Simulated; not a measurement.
# From PBEsol to G0W0: HfS3 (layers cut from the bulk crystal), part 2 of 3

How far does one-shot GW move the PBEsol gap of HfS3 (layers cut from the bulk crystal)?

PBEsol, then G0W0 on it, plane waves, PAW. Known limits of the many-body steps: finite bands, screening cutoff and k mesh; no spin-orbit coupling in G0W0; screening cutoff under 40 eV in some runs; crude mesh.

So far: Starting point; Relaxing the structure.

## 3. Bands along the symmetry lines

Levels along a band path and on the mesh show where this functional puts the band edges.

This step: DFT, PBEsol, plane waves, PAW; PAW set soft_1.

The cell differs from the one that the last finished run ended in (c 38.900 → 34.800 Å).

The input, input.yaml:

```yaml
crystal:
  lattice:
    - [4.9917651798, 0.0, 0.0]
    - [0.0, 3.5386691292, 0.0]
    - [0.0, 0.0, 34.8]
  atoms:
    - { symbol: S, position: [0.4648247669, 0.75, 0.4163416915] }
    - { symbol: S, position: [0.8839803999, 0.75, 0.4163493427] }
    - { symbol: Hf, position: [0.6743789987, 0.25, 0.4605706274] }
    - { symbol: S, position: [0.1743810998, 0.25, 0.4861492344] }
    - { symbol: S, position: [0.6743778502, 0.75, 0.5138507656] }
    - { symbol: Hf, position: [0.1743799513, 0.75, 0.5394293726] }
    - { symbol: S, position: [0.9647785501, 0.25, 0.5836506573] }
    - { symbol: S, position: [0.3839341831, 0.25, 0.5836583085] }
  periodic: [true, true, false]
kpoints:
  mp_grid: { grid: [4, 6, 1] }
  band_path:
    path: [[0, 0, 0], [0.5, 0, 0], [0.5, 0.5, 0], [0, 0.5, 0], [0, 0, 0]]
    npoints: 10
hamiltonian:
  xc: pbesol
  pseudopotentials: { kind: paw, paw: { folder: soft_1 }, xc_functional: pbe }
scf:
  occupations: { method: fermi_dirac, width: 0.02 }
  n_extra_bands: 6
output:
  eigenvalues: true
  forces: true
  stress: true
  write_density: true
  write_potential: true
  elf: true
  volumetric_format: npy
```

Run with:

```
$ dft run input.yaml --threads 4 --pin off --max-ram 17510MiB --backend cpu --events-out ev --progress --plain --runs-dir out
```

Numbers of over 12 decimals in the logs are rounded to 6 here.

What it wrote:

```text
[...]
Crystal: 8 atoms, lattice volume = 614.714 Å³
Basis set: ecut = 420 eV, 12035 PW (Γ), exchange–correlation on 72×48×480 points (8 copies of the dense FFT grid, shifted against one another)
Bands: 50, of which v1, the nominal top of the filled ones, is band 44 counted from 1 (43 counted from 0)
Symmetry: 4 space group operations
[...]
k-points: 12 of 24
[...]
SCF iter   1: F=—  HF=-36518.219866 eV  |F-HF|=—  |Δ(HF+E_count)|=         —  Δρ=2.31e-2  dr2=4.38e0  ethr=3.10e-3  ⟨swp⟩=13.7  Hψ=4233  notcnv=0
[...]
SCF iter  10: F=-36516.894468 eV  HF=-36516.894468 eV  |F-HF|=1.64e-9  |Δ(HF+E_count)|=   5.75e-8  Δρ=7.30e-7  dr2=5.24e-9  ethr=1.14e-10  ⟨swp⟩=27.8  Hψ=7619  notcnv=0
SCF 1 converged in 10 iterations: F = -36516.894468 eV  dr2 = 5.24e-9
[...]
NSCF: frozen V_eff on 41 k-points
WARN: The output density's exchange-correlation potential varies sharply where the density is thin. Do not read a vacuum level from v_tot or v_xc, or from such a field of the output density. On a cell that repeats whose density bears no net charge and no dipole along the vacuum's axis use v_es (v_loc + v_h of the components); under efield.dipole_correction with no amplitude use v_es + v_field, which holds any externa [...]
SCF converged after 10 iterations
Free energy (F): -36516.894468 eV
[...]
Internal energy: -36516.894468 eV  (E = F + TS)
E sigma→0 (E₀):  -36516.894468 eV
Fermi energy:    -5.379708 eV
[...]
--- Forces (eV/Å), atoms counted from 1 ---
  atom   1  S     -0.00279905    -0.00000000    -0.07164457
  atom   2  S      0.00276972     0.00000000    -0.07190340
  atom   3  Hf     0.00001254     0.00000000    -0.05414851
  atom   4  S     -0.00000309     0.00000000    -0.02018121
  atom   5  S      0.00000309    -0.00000000     0.02018121
  atom   6  Hf    -0.00001254    -0.00000000     0.05414851
  atom   7  S     -0.00276972    -0.00000000     0.07190340
  atom   8  S      0.00279905     0.00000000     0.07164457
  max |Σ_I F_I| component: 2.78e-17 eV/Å
--- 2D stress c σ (N/m, compression-positive) ---
        1.842248      -0.000000       0.000000
       -0.000000       1.840528       0.000000
        0.000000       0.000000       0.000000
  P = ½ c Tr σ = 1.8414 N/m
--- Band table (eV; the first three rows and the last of 12) ---
  k-point 0: bands = [... 40 lower, -6.2826, -6.1429, -5.9533, -5.8995, -4.9467, -4.1284, -2.0009, -1.8962 (-1.8962°), ... 2 higher]
  k-point 1: bands = [... 40 lower, -6.6839, -6.5788, -6.3591, -6.3377, -4.0189, -3.3436, -2.0303, -1.8885, ... 2 higher]
  k-point 2: bands = [... 40 lower, -7.4896, -7.4303, -6.6545, -6.6510, -2.6159, -2.5382, -1.9832, -1.7095, ... 2 higher]
  k-point 11: bands = [... 40 lower, -7.5740, -7.5740, -7.0236, -7.0236, -4.4467, -4.4467, -2.2656, -2.2656, ... 2 higher]
  ° read free of the cell's end (the report's vacuum.weakly_bound_levels)
```

Elapsed: 9.7 s, on 4 threads of Intel Xeon 6975P-C (Granite Rapids), shared host; peak memory 1.4 GiB.

Numbers from this step:

```
filled bands                    : 44
gap                             : 0.8548 eV
valence top at                  : k = (0.200, 0.000, 0.000)
conduction bottom at            : Γ
least direct gap                : 0.9429 eV
cell height                     : 34.8 Å
thickness between outer atoms   : 5.823 Å
ionisation potential (top face) : 5.802 eV
electron affinity (top face)    : 4.947 eV
```

Over mesh and path the gap is 0.855 eV, from k = (0.200, 0.000, 0.000) to k = Γ. The least direct gap found is 0.943 eV, at k = (0.050, 0.000, 0.000). On the 4×6×1 mesh alone the same run gives 0.880 eV, so that mesh misses an edge of PBEsol: 0.880 − 0.855 = +0.025 eV. The program's warnings for this run: xc potential rough in thin density.

The electronic bands at the labelled points (eV, zero at the top of the highest nominally filled band):

```csv
point,band 41,band 42,band 43,band 44,band 45,band 46,band 47,band 48
Γ,-0.48,-0.34,-0.15,-0.10,0.85,1.67,3.80,3.91
halfway,-0.68,-0.59,-0.36,-0.03,1.19,1.70,2.67,2.99
X,-0.86,-0.86,-0.28,-0.28,1.16,1.16,1.68,1.68
halfway,-1.17,-1.17,-1.03,-1.03,1.26,1.26,2.94,2.94
S,-1.77,-1.77,-1.22,-1.22,1.35,1.35,3.54,3.54
halfway,-1.55,-1.55,-1.13,-1.13,3.01,3.01,3.37,3.37
Y,-1.98,-1.98,-0.94,-0.94,3.57,3.57,4.19,4.19
halfway,-1.26,-1.10,-0.80,-0.72,2.49,2.90,3.90,4.03
Γ,-0.48,-0.34,-0.15,-0.10,0.85,1.67,3.80,3.91
```

Valence density in the ca plane at fractional y = 0.250, with atoms of Hf and S within 0.2 Å of it. It is the smooth field of the valence electrons, not physical close to the nuclei.

Ten steps, logarithmic in the rise over the least value, from '0' (0 e/Å³) to '9' (38 e/Å³), each cell a mean:
```
00000000000000000000000011110000012212210000
00000000000000000000001122100000012222200000
00000000000000000000002565210000001121100000
00000000000000000000014898410000000000000000
00000000000000000000014898410000000000000000
00000000000000000000002565210000001121100000
00000000000000000000001122100000012222200000
00000000000000000000000011111000012212210000
00000000000000000000000012222100012222210000
00000000000000000000000012222210012222100000
00000000000000000000000022112210011222100000
00000000000000000000000012222110012222100000
00000000000000000000000012221100012222210000
```
Columns run along c (16.0 Å, from fractional 0.21 to 0.67 of the cell), rows up along a (5.0 Å). Atoms in or near the plane, at fractional coordinates: Hf at (0.46, 0.67), S at (0.49, 0.17), S at (0.58, 0.96), S at (0.58, 0.38).

Electrostatic potential energy in the ca plane at fractional y = 0.250, with atoms of Hf and S within 0.2 Å of it. With pseudopotentials it is smooth inside the atoms' cores, unlike the true potential.

Ten even steps from '0' (-45 eV) to '9' (0 eV), each cell a mean:
```
99999999999999999999998888889999972010489999
99999999999999999999987545789999985102799999
99999999999999999999874111478999998657899999
99999999999999999999862132268999999889999999
99999999999999999999862132268999999889999999
99999999999999999999874211478999998657899999
99999999999999999999987555789999984001699999
99999999999999999999998888888999972010489999
99999999999999999999999986446899983000589999
99999999999999999999999972002789886224799999
99999999999999999999999960010688887667899999
99999999999999999999999972002789886213799999
99999999999999999999999987447899982000589999
```
Columns run along c (16.0 Å, from fractional 0.21 to 0.67 of the cell; values clipped at the 3rd and 97th percentile), rows up along a (5.0 Å). Atoms in or near the plane, at fractional coordinates: Hf at (0.46, 0.67), S at (0.49, 0.17), S at (0.58, 0.96), S at (0.58, 0.38).

## 4. One-shot GW

G0W0 replaces the xc potential by a self-energy built once from the orbitals of the start. Levels are corrected in the window of bands that the input names, at points of the mesh.

This step: G0W0 on PBEsol, plane waves, PAW; PAW set soft_1.

input.yaml, the sections that differ from step 3:

```yaml
kpoints:
  mp_grid: { grid: [4, 4, 1] }
scf:
  occupations: { method: fixed }
  convergence: { dr2_threshold: 1.0e-10 }
gw:
  n_empty_bands: 421
  ecut_chi: 45.0
  qp_bands: [v2, c2]
  qp_kpoints: band_edges
  screening: { model: contour_deformation }
# crystal, hamiltonian: as in step 3
# output: removed
```

What it wrote:

```text
[...]
Crystal: 8 atoms, lattice volume = 614.714 Å³
Basis set: ecut = 420 eV, 12035 PW (Γ)
Bands: 53, of which v1, the nominal top of the filled ones, is band 44 counted from 1 (43 counted from 0)
Symmetry: 4 space group operations
[...]
k-points: 9 of 16
[...]
SCF iter   1: F=—  HF=-36518.189008 eV  |F-HF|=—  |Δ(HF+E_count)|=         —  Δρ=2.32e-2  dr2=4.42e0  ethr=3.10e-3  ⟨swp⟩=7.1  Hψ=2441  notcnv=0  defer=63
[...]
SCF iter  12: F=-36516.851588 eV  HF=-36516.851588 eV  |F-HF|=3.64e-11  |Δ(HF+E_count)|=  2.18e-11  Δρ=9.16e-8  dr2=4.41e-11  ethr=1.00e-12  ⟨swp⟩=23.2  Hψ=3082  notcnv=0
SCF 1 converged in 12 iterations: F = -36516.851588 eV  dr2 = 4.41e-11
[...]
G₀W₀ screening: q 1/9
[... further progress lines ...]
SCF converged after 12 iterations
Free energy (F): -36516.851588 eV
[...]
Internal energy: -36516.851588 eV  (E = F + TS)
E sigma→0 (E₀):  -36516.851588 eV
Fermi energy:    -5.815950 eV
[...]
--- Band table (eV; the first three rows and the last of 9) ---
  k-point 0: bands = [... 40 lower, -6.2782, -6.1388, -5.9425, -5.8819, -4.9440, -4.1278, -1.9949 (-1.9949°), -1.8943 (-1.8942°), ... 5 higher]
  k-point 1: bands = [... 40 lower, -7.0560, -6.8991, -6.5935, -6.5162, -3.3053, -2.8955, -1.8947, -1.7684, ... 5 higher]
  k-point 2: bands = [... 40 lower, -7.7683, -7.7683, -6.7335, -6.7335, -2.2264, -2.2264, -1.6071, -1.6071, ... 5 higher]
  k-point 8: bands = [... 40 lower, -7.5645, -7.5645, -7.0158, -7.0158, -4.4421, -4.4421, -2.2626, -2.2626, ... 5 higher]
  ° read free of the cell's end (the report's vacuum.weakly_bound_levels)
--- G₀W₀: contour deformation, 7 samples at zero and on the imaginary axis and 1 off it, 16 q-points, 421 empty bands' worth ---
  eigenvalues of the whole cell's RPA ε∞ on this k-mesh (on a slab, of 1 + 4πα/V) = 1.2057, 3.1517, 3.7619; static W/v taken at q = 0 is 0.483490
  bands read: the sum over 465 bands ends inside a degenerate multiplet in 4 slots, whose members it reads at an even weight; the widest, k=2: bands 465 to 466 (counted from 1) at 1/2 each
  gw.qp_kpoints: band_edges: 4 of 9 stored k-points solved, in 1 pass; an edge of the gap read off the rows below is read off those points alone
    valence top: of the k-points left out ik 4 came nearest to being solved in a further pass, in band 44 (counted from 1, as in the quasiparticle table): it holds the edge there only if its correction is more favourable than any solved in that band by at least 0.684 eV; those differ by 0.108 eV
    conduction bottom: of the k-points left out ik 8 came nearest to being solved in a further pass, in band 45 (counted from 1, as in the quasiparticle table): it holds the edge there only if its correction is more favourable than any solved in that band by at least 0.502 eV; those differ by 0.121 eV
  `?` marks the rows in doubt; gw_qp.tsv's column doubts and the gw_qp event give each row's grounds
    ik  band        ε_KS         Σx   Σc(E_QP)       V_xc       Z   E_QP_lin       E_QP  E_QP is
     0    43     -5.9425   -18.5964     1.9879   -16.4415  0.7518    -6.1103    -6.1096  root
     0    44     -5.8819   -18.9164     2.2787   -16.4557  0.7520    -6.0648    -6.0639  root
     0    45     -4.9440    -9.4621    -3.8172   -14.1625  0.7652    -4.0283    -4.0607  root ?
     0    46     -4.1278   -10.0511    -4.1221   -15.1337  0.7561    -3.1283    -3.1673  root
     3    43     -6.1517   -18.6034     2.1418   -16.2175  0.7444    -6.3976    -6.3958  root
     3    44     -5.8160   -18.7909     2.1561   -16.4416  0.7498    -6.0103    -6.0093  root
     3    45     -4.6070    -9.7663    -3.9196   -14.6045  0.7616    -3.6551    -3.6884  root
     3    46     -4.0967   -10.2030    -4.0826   -15.2426  0.7550    -3.1022    -3.1397  root
     6    43     -6.0731   -18.6522     2.2174   -16.1935  0.7458    -6.3161    -6.3144  root
     6    44     -6.0729   -18.6522     2.2174   -16.1934  0.7458    -6.3160    -6.3143  root
     6    45     -4.6394   -10.4417    -3.3159   -14.7272  0.7517    -3.6346    -3.6697  root
     6    46     -4.6391   -10.4420    -3.3160   -14.7274  0.7517    -3.6342    -3.6696  root
     7    43     -6.8299   -17.9429     2.2675   -15.3849  0.7358    -7.1230    -7.1204  root
     7    44     -6.8298   -17.9428     2.2674   -15.3849  0.7358    -7.1228    -7.1202  root
     7    45     -4.5373   -10.3645    -3.3990   -14.7674  0.7499    -3.4929    -3.5335  root
     7    46     -4.5373   -10.3645    -3.3990   -14.7674  0.7499    -3.4929    -3.5335  root
```

The job ended after 2.1 min (4 threads; peak memory 4 GiB; 7.8 min of CPU time).

This step gave:

```yaml
bands_summed: 465
plane_waves_in_the_screening_matrix: 409
q_points_in_the_mesh: 16
g0w0_gap_over_the_corrected_points: 1.949 eV
k_of_the_valence_top: 0.25, 0, 0
k_of_the_conduction_bottom: 0, 0, 0
starting_gap_on_the_mesh: 0.8720 eV
z_at_the_valence_top: 0.7498
z_at_the_conduction_bottom: 0.7652
least_direct_g0w0_gap_over_the_corrected_points: 2.003 eV
```

Over 4 of 9 irreducible mesh points the G0W0 gap is 1.949 eV, from k = (0.250, 0.000, 0.000) to k = Γ. The PBEsol gap of this run on the mesh is 0.872 eV. The two states that bound the G0W0 gap lie that far apart at the start, so the correction of the gap is 1.949 − 0.872 = +1.077 eV. The start of this run differs from the step before in mesh (4×6×1 and 4×4×1). The program marks 1 of the 16 corrected levels as in doubt (Σc rises), among them the conduction bottom.

Labels follow the order of the start: v1 is the top filled band, c1 the lowest empty one; levels that stay degenerate share a row, the window can cut a multiplet, doubted levels are not marked in this list, bands outside the window were not corrected, and the list may be a part of the corrected levels. The levels before and after the correction (eV, zero at the valence-band top of each column):

```csv
,conduction bottom,valence top
Kohn-Sham,0.87,0.00
G0W0,1.95,0.00
```

```
                   level  occupation  energy (eV)
Kohn-Sham           Γ v2           2       -0.127
Kohn-Sham           Γ v1           2       -0.066
Kohn-Sham           Γ c1           0        0.872
Kohn-Sham           Γ c2           0        1.688
Kohn-Sham  (0.25 0 0) v2           2       -0.336
Kohn-Sham  (0.25 0 0) v1           2        0.000
Kohn-Sham  (0.25 0 0) c1           0        1.209
Kohn-Sham  (0.25 0 0) c2           0        1.719
     G0W0           Γ v2           2       -0.100
     G0W0           Γ v1           2       -0.055
     G0W0           Γ c1           0        1.949
     G0W0           Γ c2           0        2.842
     G0W0  (0.25 0 0) v2           2       -0.387
     G0W0  (0.25 0 0) v1           2        0.000
     G0W0  (0.25 0 0) c1           0        2.321
     G0W0  (0.25 0 0) c2           0        2.870
```

The parts of the quasiparticle energy for the two states that bound the G0W0 gap, in eV on the run's own scale (QP = start + Σx + Σc − Vxc, with Σc at the quasiparticle energy):

```
             edge                      k  band   start       Σx      Σc      Vxc      Z      QP
      valence top  (0.250, 0.000, 0.000)    44  −5.816  −18.791   2.156  −16.442  0.750  −6.009
conduction bottom                      Γ    45  −4.944   −9.462  −3.817  −14.162  0.765  −4.061
```

(Continued in part 3 of 3.)

[Paths, hosts, dates, memory and timing lines, banners, echoed tables and standing remarks are left out of the program output.]

[Logs are printed without paths, hosts, clocks, repeated set-up lines and the standing remarks that a program may print on its own settings, such as how far it seeks lower states.]

[Runs of the session that timed out or met a known fault of the program may be left out.]

[Cells called generated may have been cut or substituted from an entry of the Crystallography Open Database or the Materials Project.]

[Hosts, paths, dates, database ids (printed as entryN), source tags and the programs' standing remarks are cut or masked in the printed files.]
